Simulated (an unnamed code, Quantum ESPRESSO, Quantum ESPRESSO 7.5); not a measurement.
# Rh(100), 5 layers against a metal electrode

Aim: potential against charge for Rh(100), 5 layers facing a metal electrode, and the capacitance that follows.

Calculated with Quantum ESPRESSO 7.5; plane-wave DFT, PBE, GBRV ultrasoft pseudopotentials (geometry by the unnamed code with PAW datasets; geometry under PBE).

**What experiment says.**

For Rh (clean (100) face), “Anisotropic work function of elemental crystals” (2019, arxiv:1902.07811) quotes earlier work: work function (clean (100) face) 5.3 eV.

**1. Starting point**

The cell holds 5 atoms: 5 Rh. Cell: a = 2.687 Å, b = 2.687 Å, c = 22.600 Å, α = 90.0°, β = 90.0°, γ = 90.0°. It derives from Rh. Vacuum lies along c.

**2. Relaxation with the unnamed code**

The geometry comes first, from a plane-wave PAW code, so that the later runs on this slab share one structure.

input.yaml

```yaml
crystal:
  lattice:
    - [2.6870057685, 0.0, 0.0]
    - [0.0, 2.6870057685, 0.0]
    - [0.0, 0.0, 22.6]
  atoms:
    - { symbol: Rh, position: [0.0, 0.0, 0.3318584071] }
    - { symbol: Rh, position: [0.5, 0.5, 0.4159292035] }
    - { symbol: Rh, position: [0.0, 0.0, 0.5] }
    - { symbol: Rh, position: [0.5, 0.5, 0.5840707965] }
    - { symbol: Rh, position: [0.0, 0.0, 0.6681415929] }
kpoints:
  mp_grid: { grid: [10, 10, 1] }
hamiltonian:
  xc: pbe
scf:
  occupations: { method: fermi_dirac, width: 0.1 }
  convergence: { dr2_threshold: 1.0e-08 }
efield:
  axis: 3
  dipole_correction: true
  ramp_position: 0.97
  ramp_width: 0.04
relax:
  f_tol: 0.01
  constraints: [{ sites: [0, 1, 2] }]
output:
  write_potential: true
  write_density: true
  volumetric_format: npy
```

Started as:

```sh
> dft run input.yaml --threads 4 --pin off --max-ram 8192MiB --backend cpu --events-out ev --progress --plain --runs-dir out
```

Numbers of over 12 decimals in the logs are rounded to 6 here.

Log:

```text
Engine: dft, aarch64-unknown-linux-gnu
Pseudopotentials: kind: paw
Pseudopotential: Rh, paw, valence charge 17, recommended cutoff 420 eV (normal), Rh.paw
Functional definition: PBE
  parameter kappa = 0.804
  parameter beta = 0.066725
  exchange = pbe_x(kappa = kappa, mu = beta*pi^2/3)
  correlation = pbe_c(beta = beta)
Crystal: 5 atoms, lattice volume = 163.172 Å³
Basis set: ecut = 420 eV, 3215 PW (Γ), exchange–correlation on 36×36×320 points (8 copies of the dense FFT grid, shifted against one another)
Bands: 51, of which v1, the nominal top of the filled ones, is band 43 counted from 1 (42 counted from 0)
Symmetry: 8 space group operations
k-points: 21 of 100
Non-local potential: Rh, projectors of the file, l = 0: 3, l = 1: 2, l = 2: 2, l = 3: 1
PAW form: soft (Blöchl's): semilocal exchange-correlation on the pseudo side does not see the compensation charge
PAW one-centre angular grid: Rh, 590 points (default); XC on 64 Gauss nodes
Initial density: superposition of atomic densities (neutral atoms: chi_scale 0, normalization atom), corrected by the library's trained network
Initial wavefunctions: pseudopotential atomic-orbital guess
Functional: x = pbe(κ = 0.804, μ = 0.219515), c = pbe(β = 0.066725)
SCF iter   1: F=—  HF=-32012.393178 eV  |F-HF|=—  |Δ(HF+E_count)|=         —  Δρ=5.37e-3  dr2=1.57e-1  ethr=1.77e-3  p=-0.000 e·Å  D=-8.31e-5 V/Å  ΔV_dip=0.00 eV  dr2_dipole=1.97e-5  V_vac-E_F(+/−)=4.75/4.75 eV  ⟨swp⟩=8.9  Hψ=4922  notcnv=0  defer=4
efield: sawtooth ramp at fractional position 0.9700 (set: `efield.ramp_position`, or a place that a band, a saddle search or an elastic batch's reference lends), width 0.0400; the density the first Hamiltonian is built on has a dipole p = -0.000 e·Å; the dipole correction subtracts the counter field D = -8.31e-5 V/Å, which shifts the + side's vacuum level by +0.00 eV against the − side's; the planar-averaged density in the ramp window peaks in size at 3.6e-5 e/Å³
preconditioner: auto → LDOS  [metal: Δε(μ)=0.017 eV  Ē_g=5.336 eV  σ=0.100 eV  W_gap=0.04  n_scr=36 (ndim 8)  ℏωp=19.5 eV  f_vac=0.519  D(μ)=7.52/eV (n_scr^D=72)  β→1.0]
SCF iter   2: F=—  HF=-32012.391210 eV  |F-HF|=—  |Δ(HF+E_count)|=   1.97e-3  Δρ=3.73e-3  dr2=2.46e-2  ethr=1.84e-4  p=-0.000 e·Å  D=-5.81e-7 V/Å  ΔV_dip=0.00 eV  dr2_dipole=3.31e-7  V_vac-E_F(+/−)=5.09/5.09 eV  ⟨swp⟩=2.1  Hψ=1714  notcnv=0  defer=9
SCF iter   3: F=—  HF=-32012.387485 eV  |F-HF|=—  |Δ(HF+E_count)|=   3.72e-3  Δρ=9.73e-4  dr2=3.43e-3  ethr=2.89e-5  p=-0.000 e·Å  D=-1.37e-5 V/Å  ΔV_dip=0.00 eV  dr2_dipole=2.90e-7  V_vac-E_F(+/−)=5.01/5.01 eV  ⟨swp⟩=2.3  Hψ=1853  notcnv=0  defer=9
SCF iter   4: F=—  HF=-32012.386951 eV  |F-HF|=—  |Δ(HF+E_count)|=   5.34e-4  Δρ=2.56e-4  dr2=1.20e-4  ethr=4.03e-6  p=-0.000 e·Å  D=-4.83e-6 V/Å  ΔV_dip=0.00 eV  dr2_dipole=1.99e-8  V_vac-E_F(+/−)=5.04/5.04 eV  ⟨swp⟩=2.3  Hψ=1557  notcnv=0  defer=9
SCF iter   5: F=—  HF=-32012.386955 eV  |F-HF|=—  |Δ(HF+E_count)|=   3.80e-6  Δρ=6.47e-5  dr2=2.10e-5  ethr=1.41e-7  p=-0.000 e·Å  D=-2.68e-6 V/Å  ΔV_dip=0.00 eV  dr2_dipole=1.89e-8  V_vac-E_F(+/−)=5.05/5.05 eV  ⟨swp⟩=2.3  Hψ=1742  notcnv=0  defer=9
SCF iter   6: F=—  HF=-32012.386698 eV  |F-HF|=—  |Δ(HF+E_count)|=   2.57e-4  Δρ=2.84e-5  dr2=2.01e-6  ethr=2.47e-8  p=-0.000 e·Å  D=-9.59e-7 V/Å  ΔV_dip=0.00 eV  dr2_dipole=1.70e-8  V_vac-E_F(+/−)=5.06/5.06 eV  ⟨swp⟩=2.3  Hψ=1603  notcnv=0  defer=9
SCF iter   7: F=—  HF=-32012.386703 eV  |F-HF|=—  |Δ(HF+E_count)|=   5.09e-6  Δρ=1.13e-5  dr2=2.24e-7  ethr=2.37e-9  p=0.000 e·Å  D=4.18e-7 V/Å  ΔV_dip=-0.00 eV  dr2_dipole=3.93e-9  V_vac-E_F(+/−)=5.06/5.06 eV  ⟨swp⟩=2.3  Hψ=1656  notcnv=0  defer=9
SCF iter   8: F=—  HF=-32012.386703 eV  |F-HF|=—  |Δ(HF+E_count)|=   4.90e-7  Δρ=4.34e-6  dr2=2.90e-8  ethr=2.64e-10  p=0.000 e·Å  D=1.26e-6 V/Å  ΔV_dip=-0.00 eV  dr2_dipole=5.33e-10  V_vac-E_F(+/−)=5.06/5.06 eV  ⟨swp⟩=2.8  Hψ=1760  notcnv=0  defer=9
SCF iter   9: F=-32012.386703 eV  HF=-32012.386703 eV  |F-HF|=6.34e-9  |Δ(HF+E_count)|=   4.98e-8  Δρ=1.25e-6  dr2=2.22e-9  ethr=1.18e-11  p=0.000 e·Å  D=1.57e-6 V/Å  ΔV_dip=-0.00 eV  dr2_dipole=8.60e-12  V_vac-E_F(+/−)=5.06/5.06 eV  ⟨swp⟩=10.1  Hψ=7754  notcnv=0
SCF 1 converged in 9 iterations: F = -32012.386703 eV  dr2 = 2.22e-9
  greatest PAW one-centre occupation: 1.000 electrons in one spin orbital (limit 2), on the Rh atom at site 2 (counted from 0), in its partial waves of l = 0
relax step   1: F+E_penalty+E_count = -32012.38670342 eV  Δ(F+E_penalty+E_count) = +0.000e0 eV  max|allowed force component| = 6.414e-1 eV/Å  Δτ_max = 0.0000 Å  (9 SCF iters, accepted)
Initial density: handed on by an earlier stage of this run
Initial wavefunctions: those handed on with the density
iter 1 solved again at ethr=2.49e-5 eV; its pass at ethr=3.10e-3 eV (dr2=2.12e-2 eV) is discarded
SCF iter   1: F=—  HF=-32012.404649 eV  |F-HF|=—  |Δ(HF+E_count)|=         —  Δρ=4.53e-3  dr2=1.90e-2  ethr=2.49e-5  p=0.000 e·Å  D=3.42e-6 V/Å  ΔV_dip=-0.00 eV  dr2_dipole=1.29e-3  V_vac-E_F(+/−)=5.06/5.06 eV  ⟨swp⟩=2.0  Hψ=3751  notcnv=0  defer=9
efield: sawtooth ramp at fractional position 0.9700 (set: `efield.ramp_position`, or a place that a band, a saddle search or an elastic batch's reference lends), width 0.0400; the density the first Hamiltonian is built on has a dipole p = 0.000 e·Å; the dipole correction subtracts the counter field D = 3.42e-6 V/Å, which shifts the + side's vacuum level by -0.00 eV against the − side's; the planar-averaged density in the ramp window peaks in size at 6.4e-6 e/Å³
preconditioner: auto → LDOS  [metal: Δε(μ)=0.007 eV  Ē_g=5.358 eV  σ=0.100 eV  W_gap=0.02  n_scr=36 (ndim 8)  ℏωp=19.5 eV  f_vac=0.518  D(μ)=7.41/eV (n_scr^D=64)  β→1.0]
SCF iter   2: F=—  HF=-32012.404018 eV  |F-HF|=—  |Δ(HF+E_count)|=   6.31e-4  Δρ=1.57e-3  dr2=6.60e-3  ethr=2.23e-5  p=-0.000 e·Å  D=-3.55e-4 V/Å  ΔV_dip=0.01 eV  dr2_dipole=2.18e-3  V_vac-E_F(+/−)=5.06/5.06 eV  ⟨swp⟩=2.0  Hψ=1793  notcnv=0  defer=9
SCF iter   3: F=—  HF=-32012.403237 eV  |F-HF|=—  |Δ(HF+E_count)|=   7.81e-4  Δρ=5.32e-4  dr2=5.73e-4  ethr=7.76e-6  p=-0.001 e·Å  D=-1.15e-3 V/Å  ΔV_dip=0.03 eV  dr2_dipole=2.72e-5  V_vac-E_F(+/−)=5.08/5.06 eV  ⟨swp⟩=2.2  Hψ=1711  notcnv=0  defer=9
SCF iter   4: F=—  HF=-32012.403153 eV  |F-HF|=—  |Δ(HF+E_count)|=   8.44e-5  Δρ=2.09e-4  dr2=1.77e-4  ethr=6.74e-7  p=-0.001 e·Å  D=-1.13e-3 V/Å  ΔV_dip=0.03 eV  dr2_dipole=1.80e-5  V_vac-E_F(+/−)=5.08/5.05 eV  ⟨swp⟩=2.8  Hψ=2047  notcnv=0  defer=9
SCF iter   5: F=—  HF=-32012.403130 eV  |F-HF|=—  |Δ(HF+E_count)|=   2.29e-5  Δρ=8.98e-5  dr2=3.38e-5  ethr=2.08e-7  p=-0.001 e·Å  D=-1.24e-3 V/Å  ΔV_dip=0.03 eV  dr2_dipole=6.39e-6  V_vac-E_F(+/−)=5.08/5.05 eV  ⟨swp⟩=2.1  Hψ=1420  notcnv=0  defer=9
SCF iter   6: F=—  HF=-32012.402872 eV  |F-HF|=—  |Δ(HF+E_count)|=   2.58e-4  Δρ=2.44e-5  dr2=1.62e-6  ethr=3.98e-8  p=-0.001 e·Å  D=-1.34e-3 V/Å  ΔV_dip=0.03 eV  dr2_dipole=1.13e-8  V_vac-E_F(+/−)=5.08/5.05 eV  ⟨swp⟩=2.3  Hψ=1519  notcnv=0  defer=9
SCF iter   7: F=—  HF=-32012.402875 eV  |F-HF|=—  |Δ(HF+E_count)|=   3.35e-6  Δρ=8.18e-6  dr2=2.17e-7  ethr=1.91e-9  p=-0.001 e·Å  D=-1.36e-3 V/Å  ΔV_dip=0.03 eV  dr2_dipole=9.17e-9  V_vac-E_F(+/−)=5.09/5.05 eV  ⟨swp⟩=2.4  Hψ=1676  notcnv=0  defer=9
SCF iter   8: F=—  HF=-32012.402876 eV  |F-HF|=—  |Δ(HF+E_count)|=   1.54e-7  Δρ=4.64e-6  dr2=4.89e-8  ethr=2.56e-10  p=-0.001 e·Å  D=-1.38e-3 V/Å  ΔV_dip=0.03 eV  dr2_dipole=2.49e-9  V_vac-E_F(+/−)=5.09/5.05 eV  ⟨swp⟩=2.4  Hψ=1591  notcnv=0  defer=9
SCF iter   9: F=-32012.402876 eV  HF=-32012.402876 eV  |F-HF|=1.96e-9  |Δ(HF+E_count)|=   1.53e-9  Δρ=1.72e-6  dr2=5.85e-9  ethr=1.18e-11  p=-0.001 e·Å  D=-1.38e-3 V/Å  ΔV_dip=0.03 eV  dr2_dipole=1.35e-11  V_vac-E_F(+/−)=5.09/5.05 eV  ⟨swp⟩=8.5  Hψ=8168  notcnv=0
SCF 2 converged in 9 iterations: F = -32012.402876 eV  dr2 = 5.85e-9
  greatest PAW one-centre occupation: 1.000 electrons in one spin orbital (limit 2), on the Rh atom at site 3 (counted from 0), in its partial waves of l = 0
relax step   2: F+E_penalty+E_count = -32012.40287555 eV  Δ(F+E_penalty+E_count) = -1.617e-2 eV  max|allowed force component| = 1.174e-1 eV/Å  Δτ_max = 0.0632 Å  (9 SCF iters, accepted)
SCF iter   1: F=—  HF=-32012.403742 eV  |F-HF|=—  |Δ(HF+E_count)|=         —  Δρ=7.63e-4  dr2=5.35e-4  ethr=6.25e-6  p=-0.001 e·Å  D=-1.38e-3 V/Å  ΔV_dip=0.03 eV  dr2_dipole=5.52e-7  V_vac-E_F(+/−)=5.09/5.05 eV  ⟨swp⟩=2.8  Hψ=2144  notcnv=0  defer=9
efield: sawtooth ramp at fractional position 0.9700 (set: `efield.ramp_position`, or a place that a band, a saddle search or an elastic batch's reference lends), width 0.0400; the density the first Hamiltonian is built on has a dipole p = -0.001 e·Å; the dipole correction subtracts the counter field D = -1.38e-3 V/Å, which shifts the + side's vacuum level by +0.03 eV against the − side's; the planar-averaged density in the ramp window peaks in size at 9.7e-6 e/Å³
preconditioner: auto → LDOS  [metal: Δε(μ)=0.007 eV  Ē_g=5.364 eV  σ=0.100 eV  W_gap=0.02  n_scr=36 (ndim 8)  ℏωp=19.5 eV  f_vac=0.518  D(μ)=7.47/eV (n_scr^D=72)  β→1.0]
SCF iter   2: F=—  HF=-32012.403711 eV  |F-HF|=—  |Δ(HF+E_count)|=   3.11e-5  Δρ=2.83e-4  dr2=2.31e-4  ethr=6.29e-7  p=-0.001 e·Å  D=-1.31e-3 V/Å  ΔV_dip=0.03 eV  dr2_dipole=8.21e-5  V_vac-E_F(+/−)=5.08/5.06 eV  ⟨swp⟩=2.0  Hψ=1983  notcnv=0  defer=9
SCF iter   3: F=—  HF=-32012.403684 eV  |F-HF|=—  |Δ(HF+E_count)|=   2.74e-5  Δρ=9.42e-5  dr2=1.89e-5  ethr=2.72e-7  p=-0.001 e·Å  D=-1.17e-3 V/Å  ΔV_dip=0.03 eV  dr2_dipole=1.05e-6  V_vac-E_F(+/−)=5.08/5.05 eV  ⟨swp⟩=2.0  Hψ=1525  notcnv=0  defer=9
SCF iter   4: F=—  HF=-32012.403435 eV  |F-HF|=—  |Δ(HF+E_count)|=   2.49e-4  Δρ=4.25e-5  dr2=6.83e-6  ethr=2.22e-8  p=-0.001 e·Å  D=-1.17e-3 V/Å  ΔV_dip=0.03 eV  dr2_dipole=4.79e-7  V_vac-E_F(+/−)=5.08/5.06 eV  ⟨swp⟩=3.0  Hψ=2090  notcnv=0  defer=9
SCF iter   5: F=—  HF=-32012.403436 eV  |F-HF|=—  |Δ(HF+E_count)|=   1.08e-6  Δρ=1.90e-5  dr2=1.38e-6  ethr=8.04e-9  p=-0.001 e·Å  D=-1.16e-3 V/Å  ΔV_dip=0.03 eV  dr2_dipole=1.79e-7  V_vac-E_F(+/−)=5.08/5.06 eV  ⟨swp⟩=2.0  Hψ=1360  notcnv=0  defer=9
SCF iter   6: F=—  HF=-32012.403436 eV  |F-HF|=—  |Δ(HF+E_count)|=   2.32e-8  Δρ=4.05e-6  dr2=4.65e-8  ethr=1.63e-9  p=-0.001 e·Å  D=-1.14e-3 V/Å  ΔV_dip=0.03 eV  dr2_dipole=2.49e-10  V_vac-E_F(+/−)=5.08/5.06 eV  ⟨swp⟩=2.1  Hψ=1667  notcnv=0  defer=9
SCF iter   7: F=-32012.403436 eV  HF=-32012.403436 eV  |F-HF|=5.74e-9  |Δ(HF+E_count)|=   1.23e-8  Δρ=1.51e-6  dr2=7.96e-9  ethr=1.18e-11  p=-0.001 e·Å  D=-1.14e-3 V/Å  ΔV_dip=0.03 eV  dr2_dipole=4.24e-10  V_vac-E_F(+/−)=5.08/5.06 eV  ⟨swp⟩=10.6  Hψ=8140  notcnv=0
SCF 3 converged in 7 iterations: F = -32012.403436 eV  dr2 = 7.96e-9
relax step   3: F+E_penalty+E_count = -32012.40343561 eV  Δ(F+E_penalty+E_count) = -5.601e-4 eV  max|allowed force component| = 1.571e-3 eV/Å  Δτ_max = 0.0105 Å  (7 SCF iters, accepted)
NSCF: frozen V_eff on 21 k-points
the band table was solved once a step of the walk had ended and its energy, with any forces and stress, was formed, with the checks that follow a solve (5244 applications of the Hamiltonian). They found nothing against the state; the energy, forces and stress were not computed again (output.eigenvalues in the input reference)
WARN: The output density's exchange-correlation potential varies sharply where the density is thin. Do not read a vacuum level from v_tot or v_xc, or from such a field of the output density. On a cell that repeats whose density bears no net charge and no dipole along the vacuum's axis use v_es (v_loc + v_h of the components); under efield.dipole_correction with no amplitude use v_es + v_field, which holds any externa [...]
SCF converged after 7 iterations
Free energy (F): -32012.403436 eV
Harris-Foulkes:  -32012.403436 eV  (|F-HF|=5.74e-9)
Internal energy: -32012.147621 eV  (E = F + TS)
E sigma→0 (E₀):  -32012.275528 eV
Entropy (-TS):   -0.255815 eV (-51.163 meV/atom)
Fermi energy:    6.508526 eV
Dipole field:    D = -0.001171 V/Å  (p = -0.001056 e·Å, saw-weighted, corrected)
Work function:   Φ+ = 5.0814 eV   Φ− = 5.0550 eV
Levels:          The Fermi level and band energies are counted from a zero that moves with the ramp; work functions are not
--- Per-component energies (eV) ---
  E_band       = -1751.582031
  E_kinetic    = 2862.886591
  E_local      = -124036.094331  (includes V_loc(G=0)·N_el)
  E_nonlocal   = 1777.425850
  E_hartree    = 60194.979598
  E_xc         = -1105.853898
  E_vxc        = -1387.751915  (∫ρ·V_xc dr)
  E_paw        = -17936.167598  (= ΣΔE_a)
  E_vpaw       = -1358.017597  (= ΣTr[D̂ρ^β])
  E_aug_tail   = 0.004284  (compensation charges beyond the density's cutoff)
  E_efield     = 0.000001  (sawtooth field / dipole correction)
  E_vefield    = 0.023578  (∫n·V_field dr)
  E_ewald      = 46230.671883
  E_smearing   = -0.255815  (= −TS)
  E_closure    = -0.000000  (closes the sum)
  Σ components = -32012.403436   (vs F -32012.403436, Δ=0.00e0)
--- Forces (eV/Å), atoms counted from 1 ---
  atom   1  Rh    -0.00000000     0.00000000     0.31699677
  atom   2  Rh     0.00000000     0.00000000    -0.56688798
  atom   3  Rh    -0.00000000     0.00000000     0.24813001
  atom   4  Rh     0.00000000     0.00000000     0.00021839
  atom   5  Rh    -0.00000000     0.00000000     0.00157090
  max |Σ_I F_I| component: 2.81e-5 eV/Å
--- Band table (eV; the first three rows and the last of 21) ---
  k-point 0: bands = [... 39 lower, 5.6988, 5.9803, 6.0189, 6.5534, 6.6634, 6.6634, 7.0233, 7.1299, ... 4 higher]
  k-point 1: bands = [... 39 lower, 5.5990, 6.0785, 6.0966, 6.1756, 6.3079, 6.8293, 6.8716, 6.9318, ... 4 higher]
  k-point 2: bands = [... 39 lower, 5.5808, 5.6130, 5.7708, 5.9999, 6.1824, 6.5325, 6.7502, 7.1702, ... 4 higher]
  k-point 20: bands = [... 39 lower, 6.9125, 7.5000, 7.5120, 7.5359, 7.9862, 8.0495, 10.8314, 10.8314, ... 4 higher]
--- Relaxed structure (3 steps of the walk, 3 accepted, 0 SCFs on fresh bases) ---
  F+E_penalty+E_count = -32012.40343561 eV   max|allowed force component| = 1.571e-3 eV/Å
  atoms:
    - { symbol: Rh, position: [0.0, 0.0, 0.3318584071] }
    - { symbol: Rh, position: [0.5, 0.5, 0.4159292035] }
    - { symbol: Rh, position: [0.0, 0.0, 0.5] }
    - { symbol: Rh, position: [0.5, 0.5, 0.586406] }
    - { symbol: Rh, position: [0, 0.0, 0.668203] }
```

The job ended after 25 s (4 threads of Arm Neoverse N1, shared host; peak memory 0.52 GiB).

The steps of the relaxation:

```tsv
step	energy less that of the first step (eV)	largest force component (eV/Å)
1	0.0000	0.6414
2	-0.0162	0.1174
3	-0.0167	0.0016
```

The atoms that moved most (Å):

```tsv
atom	dx	dy	dz	length
Rh4	0.000	0.000	0.053	0.053
```

The relaxed structure:

```xyz
5
Lattice="2.6870 0.0000 0.0000 0.0000 2.6870 0.0000 0.0000 0.0000 22.6000" Properties=species:S:1:pos:R:3
Rh    0.0000    0.0000    7.5000
Rh    1.3435    1.3435    9.4000
Rh    0.0000    0.0000   11.3000
Rh    1.3435    1.3435   13.2528
Rh    0.0000    0.0000   15.1014
```

The relaxation lowers the energy by 3 meV an atom. Held were the atoms numbered 1, 2 and 3; the forces quoted are those on the free ones.

Numbers from this step:

```
free energy                     : -32012.4034 eV
energy at zero smearing         : -32012.2755 eV
smearing term TS                : 0.2558 eV
Fermi energy                    : 6.509 eV
symmetry operations             : 8
work function of the upper face : 5.081 eV
work function of the lower face : 5.055 eV
dipole along the normal         : -0.001056 e·Å
```

[end of part 1 of 7]

[Logs are printed without paths, hosts, clocks, repeated set-up lines and the standing remarks that a program may print on its own settings, such as how far it seeks lower states.]

[Hosts, paths, dates, database ids (printed as entryN), source tags and the programs' standing remarks are cut or masked in the printed files.]

[Maps of the electrostatic potential energy from the unnamed code leave out the sawtooth potential of an applied field or a dipole correction, so their vacuum need not be flat; planar profiles and work functions include it.]
